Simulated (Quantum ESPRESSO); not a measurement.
# TePb (Fm-3m): potentials for phonons, part 3 of 3

Wanted: the same phonon run on TePb (Fm-3m) at several levels.

Quantum ESPRESSO 7.5; DFT LDA, scalar-relativistic, plane waves, GBRV ultrasoft pseudopotentials.

So far. Step 6 (Modes with the sum rule): The rule also moves an optical mode by 0.3 cm⁻¹. Step 7 (Modes along a direction of q (1 0 0)): The field moves one mode, from 33 to 95 cm⁻¹; the others stay. The relaxed cell has a = 6.374 Å (conventional setting).

### Step 10. Zone-centre response, LDA, JTH PAW

Level of this step: DFT LDA, scalar-relativistic, plane waves, JTH PAW pseudopotentials (Quantum ESPRESSO).

It starts from a fresh copy of the ground state of step 9.

ph.in reads:

```
phonons
&inputph
   prefix = 'x'
   outdir = './tmp'
   fildyn = 'g.dyn'
   tr2_ph = 1.0d-18
   epsil = .true.
/
0.000000000000 0.000000000000 0.000000000000
```

Started as:

```bash
OMP_NUM_THREADS=1 mpirun -n 4 ph.x -nk 4 -in ph.in > ph.out
```

Output:

```text
[banners, grids, parts of the stress and lines that vanish by symmetry left out]
[banner, memory and clock lines left out]
Program PHONON v.7.5

[...]
Exchange-correlation= PW
                           (   1   4   0   0   0   0   0)
[...]
kinetic-energy cut-off    =      40.0000  Ry
     charge density cut-off    =     200.0000  Ry
     convergence threshold     =      1.0E-18
[...]
Exchange-correlation= PW
                           (   1   4   0   0   0   0   0)
[...]
q = (   0.0000000   0.0000000   0.0000000 )
     49 Sym.Ops. (with q -> -q+G )
     G cutoff =  367.5511  (  20827 G-vectors)     FFT grid: ( 40, 40, 40)
     G cutoff =  294.0409  (  15065 G-vectors)  smooth grid: ( 36, 36, 36)
     number of k points=    16
[...]
Mode symmetry, O_h (m-3m)  point group:
[...]
Dielectric constant
[...]
End of electric fields calculation
          Dielectric constant in cartesian axis
[...]
Ey  (       -0.00000       -5.72860       -0.00000 )
      Ez  (       -0.00000       -0.00000       -5.72860 )
           atom    2  Pb    Mean Z*:        5.64254
      Ex  (        5.64254       -0.00000       -0.00000 )
      Ey  (        0.00000        5.64254        0.00000 )
      Ez  (       -0.00000        0.00000        5.64254 )
          Effective charges Sum: Mean:       -0.08606
[...]
Effective charges (d Force / dE) in cartesian axis with asr applied:
           atom    1  Te    Mean Z*:       -5.68557
[...]
atom    2  Pb    Mean Z*:        5.68557
[...]
q = (    0.000000000   0.000000000   0.000000000 )
[...]
freq (    1) =      -0.019458 [THz] =      -0.649038 [cm-1]
     freq (    2) =      -0.019458 [THz] =      -0.649038 [cm-1]
     freq (    3) =      -0.019458 [THz] =      -0.649038 [cm-1]
     freq (    4) =       0.994372 [THz] =      33.168678 [cm-1]
     freq (    5) =       0.994372 [THz] =      33.168678 [cm-1]
     freq (    6) =       0.994372 [THz] =      33.168678 [cm-1]
[...]
Mode symmetry, O_h (m-3m)  point group:
     freq (   1-   3) =         -0.6  [cm-1]   --> T_1u G_15  G_4- I
     freq (   4-   6) =         33.2  [cm-1]   --> T_1u G_15  G_4- I
```

Elapsed: 70 s, on 4 MPI ranks of Arm Neoverse V1, shared host; 4.7 min of CPU time.

Numbers from this step:

| Quantity | Value |
| --- | --- |
| miss of the charge sum rule | 0.08606 e |
| largest acoustic frequency at the zone centre before the sum rule | -0.65 cm⁻¹ |
| highest optical zone-centre mode (no LO-TO term) | 33.17 cm⁻¹ |
| lowest optical zone-centre mode | 33.17 cm⁻¹ |
| mean high-frequency dielectric constant | 38.58 |
| largest Born charge in size (third of the trace) | 5.729 e |

Born charge (rows field, columns displacement), before the sum rule (e), principal values of the symmetric part by kind of site:

| atom | atoms with these values | low | middle | high | mean |
| --- | --- | --- | --- | --- | --- |
| Te1 | 1 | -5.73 | -5.73 | -5.73 | -5.73 |
| Pb2 | 1 | 5.64 | 5.64 | 5.64 | 5.64 |

In full for Te1:

```
-5.73  0.00  0.00
 0.00 -5.73  0.00
 0.00  0.00 -5.73
```

The acoustic modes at Γ come out as far as 0.7 cm⁻¹ from zero, where they should vanish, a small numerical error; the Born charges miss their sum rule by 0.086 e, too much: mesh or cutoff is short for the field response.

### Step 11. Zone-centre analysis, LDA, JTH PAW

dynmat.in reads:

```
&input
   fildyn = 'g.dyn'
   asr = 'simple'
   fileig = 'dynmat.eig'
   lperm = .true.
/
```

Started as:

```bash
dynmat.x -in dynmat.in > dynmat.out
```

Output:

```text
[banners, grids, parts of the stress and lines that vanish by symmetry left out]
[banner, memory and clock lines left out]
Program DYNMAT v.7.5

     Reading Dynamical Matrix from file g.dyn
     ...Force constants read
     ...epsilon and Z* read
     A direction for q was not specified:TO-LO splitting will be absent

     Polarizability (A^3 units)
     multiply by 0.073924 for Clausius-Mossotti correction
       193.655744   -0.000000   -0.000000
        -0.000000  193.655744    0.000000
[...]
IR activities are in (D/A)^2/amu units

# mode   [cm-1]    [THz]      IR
    1      0.00    0.0000    0.0000
    2      0.00    0.0000    0.0000
    3      0.00    0.0000    0.0000
    4     33.17    0.9945    9.4441
    5     33.17    0.9945    9.4441
    6     33.17    0.9945    9.4441

Electronic dielectric permittivity tensor (relative, adimensional)
[...]
... with zone-center polar mode contributions
[...]
0.000000  321.257415    0.000000
         0.000000    0.000000  321.257415
```

Run time: 0.45 s. Hardware: 1 thread.

This step gave:

```
mean static dielectric constant : 321.3
```

Unit eigenvectors of the mass-weighted matrix after the sum rule; no LO-TO term. The modes at Γ (shares of kinetic energy by element, %):

| mode | frequency (cm⁻¹) | symmetry | Te % | Pb % |
| --- | --- | --- | --- | --- |
| 1 | 0.0 | acoustic | 38 | 62 |
| 2 | 0.0 | acoustic | 38 | 62 |
| 3 | 0.0 | acoustic | 38 | 62 |
| 4 | 33.2 | T1u | 62 | 38 |
| 5 | 33.2 | T1u | 62 | 38 |
| 6 | 33.2 | T1u | 62 | 38 |

With LDA and JTH PAW the highest optical mode lies at 33 cm⁻¹, -0.3 % from the first level, in a cell of the same volume.

### Step 12. The LO-TO splitting (0 0 1)

dynmat.in reads:

```
&input
   fildyn = 'g.dyn'
   asr = 'simple'
   fileig = 'dynmat.eig'
   q(1) = 0.0
   q(2) = 0.0
   q(3) = 1.0
/
```

Started as:

```bash
dynmat.x -in dynmat.in > dynmat.out
```

Output:

```text
[banner, memory and clock lines left out]
Program DYNMAT v.7.5

     Reading Dynamical Matrix from file g.dyn
     ...Force constants read
     ...epsilon and Z* read

     Polarizability (A^3 units)
     multiply by 0.073924 for Clausius-Mossotti correction
       193.655744   -0.000000   -0.000000
        -0.000000  193.655744    0.000000
        -0.000000    0.000000  193.655744

     IR activities are in (D/A)^2/amu units

# mode   [cm-1]    [THz]      IR
    1     -0.00   -0.0000    0.0000
    2      0.00    0.0000    0.0000
    3      0.00    0.0000    0.0000
    4     33.17    0.9945    9.4441
    5     33.17    0.9945    9.4441
    6     95.72    2.8697    9.4441
```

It took 0.45 s on 1 thread.

Read from the output:

```
highest mode moved by the LO-TO term : 95.72 cm⁻¹
```

Zone-centre frequencies as printed; negative means imaginary. Modes:

| mode | frequency (cm⁻¹) |
| --- | --- |
| 1 | 0 |
| 2 | 0 |
| 3 | 0 |
| 4 | 33.17 |
| 5 | 33.17 |
| 6 | 95.72 |

The field moves one mode, from 33 to 96 cm⁻¹; the others stay.

### Step 13. The ladder

Simple sum rule. Levels:

| functional | potentials | ecutwfc (Ry) | k mesh | volume (Å³/atom) | pressure (GPa) | gap (eV) | optical mode 1 (cm⁻¹) | optical mode 2 (cm⁻¹) | optical mode 3 (cm⁻¹) | mean ε∞ | CPU time (s) |
| --- | --- | --- | --- | --- | --- | --- | --- | --- | --- | --- | --- |
| LDA | GBRV ultrasoft | 40 | 6x6x6 | 32.37 | 0.02 | 0.53 | 33.27 | 33.27 | 33.27 | 39.41 | 326.5 |
| LDA | JTH PAW | 40 | 6x6x6 | 32.38 | -0.1 | 0.539 | 33.17 | 33.17 | 33.17 | 38.58 | 303.5 |

### Step 14. What came out

- space group after relaxation: Fm-3m
- volume per atom: 32.4 Å³
- gap on the k-mesh: 0.530 eV
- highest optical zone-centre mode (no LO-TO term): 33.3 cm⁻¹
- highest mode moved by the LO-TO term (probably not converged in the k mesh): 95.0 cm⁻¹
- mean high-frequency dielectric constant (probably not converged in the k mesh): 39.4
- largest Born charge in size (third of the trace) (probably not converged in the k mesh): 5.73 e
- mean static dielectric constant (probably not converged in the k mesh): 321.4
- imaginary optical modes at the zone centre, first level (no q mesh in this session): none
- highest listed optical mode, LDA with GBRV ultrasoft: 33.27 cm⁻¹
- highest listed optical mode, LDA with JTH PAW: 33.17 cm⁻¹

Counted from their means, the levels span 0.0 % in volume and 0.3 % in the highest listed mode, with one functional throughout. Left out of this account: PBE with GBRV ultrasoft, since it is gradient-corrected and no frozen-mode check or second program bears its response out. What is said of the levels holds for those shown. At the LDA level the optical modes of TePb (Fm-3m) at the zone centre (no LO-TO term) lie at 33 cm⁻¹. Along the directions run, the highest mode that the macroscopic field moves lies at 95 cm⁻¹. Lattice motion raises the mean dielectric constant from 39.41 to 321.4. The Born charges miss their sum rule by 0.069 e, a sign that the k mesh or the cutoff is short for the field response. ε∞, the Born charges and what follows from them are probably not converged in the k mesh. The Lyddane-Sachs-Teller relation holds: (ωLO/ωTO)² is 8.16 and ε₀/ε∞ is 8.16. These are harmonic frequencies at zero temperature: anharmonic shifts and linewidths and thermal expansion are left out. Spin-orbit coupling is left out, which can matter for the heavy elements here. The LDA runs differ in the fit of the correlation energy, Perdew-Zunger in some and Perdew-Wang in others.

Calculation against experiment:

| quantity | measured | LDA GBRV ultrasoft, Quantum ESPRESSO | LDA JTH, Quantum ESPRESSO |
| --- | --- | --- | --- |
| lattice constant a (Å) | 6.4397 | 6.374 (-1.0 %) | 6.374 (-1.0 %) |
| infrared mode, TO at Gamma (cm⁻¹) | 18 | 33 (+85.0 %) | 33 (+84.4 %) |

Measured values from arxiv:1709.02863 (2017) and arxiv:0808.3152 (2008).

Verdict: The lattice constant a is off by -1.0 % at LDA GBRV ultrasoft, Quantum ESPRESSO: fair agreement. The infrared mode is off by +85.0 % at LDA GBRV ultrasoft, Quantum ESPRESSO: a clear miss. The grades are ours: good and fair within 0.7 and 1.5 % for the lattice constant a and 3 and 7 % for the infrared mode. For lattice constants and infrared mode the calculation has a static lattice, without zero-point motion or thermal expansion (measured at up to 125 K). Limits of convergence are named above.

[Host names and launcher messages were left out of these logs when they were recorded.]

[Logs are printed without paths, hosts, clocks, repeated set-up lines and the standing remarks that a program may print on its own settings, such as how far it seeks lower states.]

[Hosts, paths, dates, database ids (printed as entryN), source tags and the programs' standing remarks are cut or masked in the printed files.]
